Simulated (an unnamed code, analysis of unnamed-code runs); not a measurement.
# A defect in a sheet: F_Br-Bi_Mg in monolayer MgBr2, part 3 of 3

We look for the structure, spin, formation energy and gap states of neutral F_Br-Bi_Mg in monolayer MgBr2. Model: a cell of 27 host atoms with 1 Br and 1 Mg taken out and 1 F and 1 Bi put in.

unnamed code; plane-wave PAW DFT, PBE; supercells relaxed in a periodic cell with vacuum, the primitive cell and the final single points with the Coulomb interaction cut along the normal.

So far, gap on the k-mesh (eV): step 4 (band edges against the vacuum level) 4.77. Also integral of the absolute spin density (μB): step 5 (relaxing the neutral defect) 1.07.

## (6) Energies and states on the vacuum scale

Level of this step: plane-wave PAW DFT, PBE, Coulomb cut-off along the normal; single point of a defect in a monolayer on the structure relaxed with PBE (unnamed code).

Single points with the cut-off give energies without the images along the normal, and levels against the vacuum; the images in the plane remain.

The cell differs from the one that the last finished run ended in (c 17.000 → 33.000 Å).

Contents of q0_M1.point.pbe/input.yaml:

```yaml
crystal:
  lattice:
    - [11.64129339, 0.0, 0.0]
    - [-5.8206467, 10.08165581, 0.0]
    - [0.0, 0.0, 33.0]
  atoms:
    - { symbol: Mg, position: [0.10800577, 0.22048141, 0.50280276] }
    - { symbol: Br, position: [-0.00664835, -0.00770192, 0.54504779] }
[... 7 atom lines left out ...]
    - { symbol: Mg, position: [0.43695425, 0.23553073, 0.50248297] }
[... 2 atom lines left out ...]
    - { symbol: Mg, position: [0.4369536, 0.53436409, 0.50247629] }
[... 1 atom line left out ...]
    - { symbol: F, position: [0.49059963, 0.41177202, 0.48004419] }
[... 6 atom lines left out ...]
    - { symbol: Bi, position: [0.76899825, 0.5509664, 0.48402378] }
    - { symbol: Br, position: [0.66685842, 0.33175388, 0.54347769] }
[... 2 atom lines left out ...]
    - { symbol: Br, position: [0.66688614, 0.66805421, 0.54346584] }
    - { symbol: Br, position: [0.91030795, 0.80589642, 0.44737563] }
  periodic: [true, true, false]
basis:
  ecutwfc: 420
  xc_grid: 2
hamiltonian:
  xc: pbe
kpoints:
  mp_grid: { grid: [2, 2, 1] }
magnetization:
  spin_polarized: true
  initial_magnetization: 1
  spin_locking: { lock_magnetization: hard }
scf:
  occupations: { method: fixed }
  max_iter: 60
output:
  forces: true
  eigenvalues: true
  eigenstates: { localisation: true }
  populations: true
  dos: { e_range: [-4, 4], de: 0.05, method: smearing }
checkpoint:
  write: "../q0_M1.point.pbe.run"
  compress: false
  write_wavefunctions: false
  write_every: 100000
```

The run is started by

```sh
$ dft run input.yaml --threads 4 --pin off --max-ram 15073MiB --backend cpu --events-out ev --progress --plain --runs-dir out
```

Numbers of over 12 decimals in the logs are rounded to 6 here.

Output:

```text
[...]
Warning: at least one further symmetry operation maps every atom of the structure, as the run holds it, onto an atom to within 3.77e-5 (fractional), and is not used: no operation is sought that the atoms, as the run holds them, miss by more than 2.00e-5, [...]
[...]
Crystal: 27 atoms, lattice volume = 3872.996 Å³
Basis set: ecut = 420 eV, 75849 PW (Γ), exchange–correlation on 160×160×450 points (8 copies of the dense FFT grid, shifted against one another)
Bands: 138, of which v1, the nominal top of the filled ones, is band 111 counted from 1 (110 counted from 0)
Symmetry: 1 space group operations
[...]
k-points: 4
[...]
Starting moments: Σ|m| = 1 μB on 27 of 27 sites
[...]
SCF iter   1: F=—  HF=-75949.039154 eV  |F-HF|=—  |Δ(HF+E_count)|=         —  Δρ=7.15e-3 (↑6.84e-3 ↓7.15e-3)  dr2=1.09e1  dr2_m=9.58e-2  M=1.000 μB ∫|m|=1.026 μB  β_m=0.30  ethr=3.10e-3  ⟨swp⟩=6.2  Hψ=4172  notcnv=0  defer=196
[...]
SCF iter  12: F=-75946.087997 eV  HF=-75946.087997 eV  |F-HF|=1.46e-10  |Δ(HF+E_count)|=   2.97e-9  Δρ=1.03e-7 (↑1.03e-7 ↓6.55e-8)  dr2=3.33e-10  dr2_m=1.75e-10  M=1.000 μB ∫|m|=1.071 μB  ethr=2.46e-12  ⟨swp⟩=3.8  Hψ=2651  notcnv=0
SCF 1 converged in 12 iterations: F = -75946.087997 eV  dr2 = 3.33e-10
[...]
SCF converged after 12 iterations
[...]
Magnetization: 1.0000 μB (111.0000 up, 110.0000 down)
Absolute magnetization: 1.0749 μB (∫|ρ↑−ρ↓|, with the PAW one-centre terms)
[...]
Per-site moments (μB) at R_I (Å): [(6.441071007199361e-6, 1.099737), (0.000408792, 1.108242), (0.000913183, 1.091138), [... 24 left out ...]
Free energy (F): -75946.087997 eV
[...]
Internal energy: -75946.087997 eV  (E = F + TS)
E sigma→0 (E₀):  -75946.087997 eV
Fermi energy:    -4.826554 (↑ -4.826554, ↓ -7.235239) eV
[...]
--- Forces (eV/Å), atoms counted from 1 ---
  atom   1  Mg    -0.00095875    -0.00110107     0.01514173
  atom   2  Br     0.00110548     0.00201612    -0.00496917
  [... 7 atoms left out ...]
  atom  10  Mg    -0.00014184     0.00721599     0.01238649
  [... 1 atom left out ...]
  atom  12  Br    -0.00394758    -0.00664370    -0.00469981
  atom  13  Mg     0.00625616    -0.00356847     0.01261117
  [... 1 atom left out ...]
  atom  15  F     -0.00262779    -0.00197121    -0.00610780
  [... 2 atoms left out ...]
  atom  18  Br    -0.00775365    -0.00039285    -0.00461606
  [... 3 atoms left out ...]
  atom  22  Bi    -0.01276400    -0.00798706     0.02599494
  atom  23  Br    -0.00233977     0.00340692    -0.00525963
  atom  24  Br     0.01349200     0.00181293    -0.01372958
  [... 1 atom left out ...]
  atom  26  Br     0.00065625    -0.00391944    -0.00451467
  atom  27  Br     0.00837473     0.01096743    -0.01430062
  max |Σ_I F_I| component: 1.10e-5 eV/Å
--- Band table (eV; the first three rows and the last of 8) ---
[...]
[... further k-points left out ...]
  ° read free of the cell's end (the report's vacuum.weakly_bound_levels)
--- Löwdin populations: 27 sites ---
  site symbol       q [e]    m [muB]
     0     Mg      8.5921     0.0000
     1     Br      7.6107     0.0003
  [... 7 atoms left out ...]
     9     Mg      8.5335     0.0008
  [... 1 atom left out ...]
    11     Br      7.6257     0.0012
    12     Mg      8.5335     0.0008
  [... 1 atom left out ...]
    14      F      7.7626     0.0223
  [... 2 atoms left out ...]
    17     Br      7.6257     0.0012
  [... 3 atoms left out ...]
    21     Bi     14.4141     0.8261
    22     Br      7.4558     0.0097
    23     Br      7.4149     0.0036
  [... 1 atom left out ...]
    25     Br      7.4557     0.0097
    26     Br      7.4149     0.0036
  spilling = 0.006984 (of n_electrons = 221.000000)
```

Wall time 2.8 min (4 threads of Arm Neoverse V1, shared host); peak memory 11 GiB.

With the cut-off the largest force on the relaxed structure is 0.030 eV/Å, so the structure stays at rest.

States next to the filling edge at the first k-point, on the run's own zero (eigenstates.tsv). The participation number counts the atoms that a state is spread over, of 27; bands count from 0.

| spin | band | energy (eV) | occupation | participation | largest share on | share |
| --- | --- | --- | --- | --- | --- | --- |
| down | 104 | -7.582 | 1.00 | 13.3 | Br14 | 0.11 |
| down | 105 | -7.575 | 1.00 | 9.7 | Br14 | 0.24 |
| down | 106 | -7.552 | 1.00 | 8.9 | Br12 | 0.20 |
| down | 107 | -7.526 | 1.00 | 15.5 | Br21 | 0.10 |
| down | 108 | -7.377 | 1.00 | 11.2 | Br14 | 0.18 |
| down | 109 | -7.235 | 1.00 | 5.7 | Br8 | 0.37 |
| down | 110 | -4.085 | 0.00 | 2.5 | Bi22 | 0.61 |
| down | 111 | -3.123 | 0.00 | 3.5 | Bi22 | 0.50 |
| down | 112 | -3.112 | 0.00 | 3.4 | Bi22 | 0.50 |
| down | 113 | -2.527 | 0.00 | 25.4 | Mg16 | 0.06 |
| down | 114 | -1.602 | 0.00 | 13.1 | Mg19 | 0.16 |
| up | 105 | -7.582 | 1.00 | 9.4 | Br14 | 0.25 |
| up | 106 | -7.556 | 1.00 | 8.7 | Br18 | 0.21 |
| up | 107 | -7.548 | 1.00 | 15.5 | Br21 | 0.11 |
| up | 108 | -7.382 | 1.00 | 10.9 | Br14 | 0.19 |
| up | 109 | -7.283 | 1.00 | 7.6 | Br8 | 0.29 |
| up | 110 | -4.918 | 1.00 | 2.6 | Bi22 | 0.60 |
| up | 111 | -3.371 | 0.00 | 3.4 | Bi22 | 0.50 |
| up | 112 | -3.347 | 0.00 | 3.5 | Bi22 | 0.50 |
| up | 113 | -2.536 | 0.00 | 25.4 | Mg16 | 0.06 |
| up | 114 | -1.604 | 0.00 | 13.2 | Mg19 | 0.16 |
| up | 115 | -1.557 | 0.00 | 9.8 | Mg16 | 0.22 |

Under PBE at the first k-point of a 2×2×1 Γ-centred mesh, the highest filled state is spin up, spread over 3 of 27 atoms, and the lowest empty one, 0.83 eV above it, is spin down, spread over 3 of 27 atoms.

Valence electrons by atom (Löwdin), nearest atoms first, with the excess over far atoms of the same element, which can also hold differences between inequivalent host sites (the log counts sites from 0):

| atom | distance from the centre (Å) | electrons | excess |
| --- | --- | --- | --- |
| Bi22 | 1.06 | 14.414 | - |
| F15 | 1.78 | 7.763 | - |
| Br26 | 2.96 | 7.456 | -0.154 |
| Br23 | 2.96 | 7.456 | -0.154 |
| Mg13 | 3.02 | 8.534 | -0.057 |
| Mg10 | 3.02 | 8.534 | -0.057 |
| Br27 | 3.40 | 7.415 | -0.195 |
| Br24 | 3.40 | 7.415 | -0.195 |

The largest moments in the atoms' spheres: Bi22 0.32, Br8 0.07, F15 0.02, Br26 0.01, Br23 0.01, Br24 0.01 μB.

Formation energy from total energies, with Br (solid Br2 (Cmce)), F (F2 molecule), Mg (hcp) and Bi (A7 rhombohedral) as references:

| total moment (μB) | formation energy (eV) |
| --- | --- |
| 1 | 1.25 |

At the limits that the elements set: -3.27 eV (Br-rich) and -1.01 eV (Mg-rich); other compounds of these elements are not counted.

Levels in the gap that spread over about a quarter of the atoms at most (wider ones, and those within about 0.1 eV of an edge, are left out):

| spin | occupation | above the perfect sheet's valence top (eV) | atoms it spreads over |
| --- | --- | --- | --- |
| down | 1.00 | 0.18 | 5.7 |
| down | 0.00 | 3.33 | 2.5 |
| down | 0.00 | 4.29 | 3.5 |
| down | 0.00 | 4.30 | 3.4 |
| up | 1.00 | 0.13 | 7.6 |
| up | 1.00 | 2.50 | 2.6 |
| up | 0.00 | 4.04 | 3.4 |
| up | 0.00 | 4.07 | 3.5 |

## (7) What came out

```
valence top of the perfect sheet below vacuum                               : 7.42 eV
gap of the perfect sheet (PBE)                                              : 4.77 eV
largest displacement, common shift taken out                                : 1.07 Å
atoms nearest to the centre                                                 : Bi 1.06, F 1.78, Br 2.96, Br 2.96, Mg 3.02, Mg 3.02 Å
formation energy, elements as references (PBE)                              : 1.25 eV
moment of the lowest state among those obtained                             : 1 μB
levels over 0.1 eV inside the gap, on about a quarter of the atoms or fewer : 8
```

Under PBE the neutral defect costs 1.25 eV against the perfect sheet and the elements' reference phases, with the moment held at 1 μB, the only one obtained. 8 localised Kohn–Sham levels lie inside the gap, counting those on about a quarter of the atoms or fewer and clear of the band edges; the highest filled one is 2.50 eV above the valence top; the lowest empty one is 1.44 eV below the conduction bottom. Limits: the images lie 11.6 Å apart in the plane; semilocal functionals make the gap too small and spread bound carriers; Kohn–Sham levels are not transition levels, and excitons, strong in sheets, are left out; spin–orbit coupling, which matters for the heavy atoms here, is left out; the binding of the gas molecule that sets a chemical potential is uncorrected; a free-standing sheet, no substrate.

[Logs are printed without paths, hosts, clocks, repeated set-up lines and the standing remarks that a program may print on its own settings, such as how far it seeks lower states.]

[Hosts, paths, dates, database ids (printed as entryN), source tags and the programs' standing remarks are cut or masked in the printed files.]

[Maps of the electrostatic potential energy from the unnamed code leave out the sawtooth potential of an applied field or a dipole correction, so their vacuum need not be flat.]
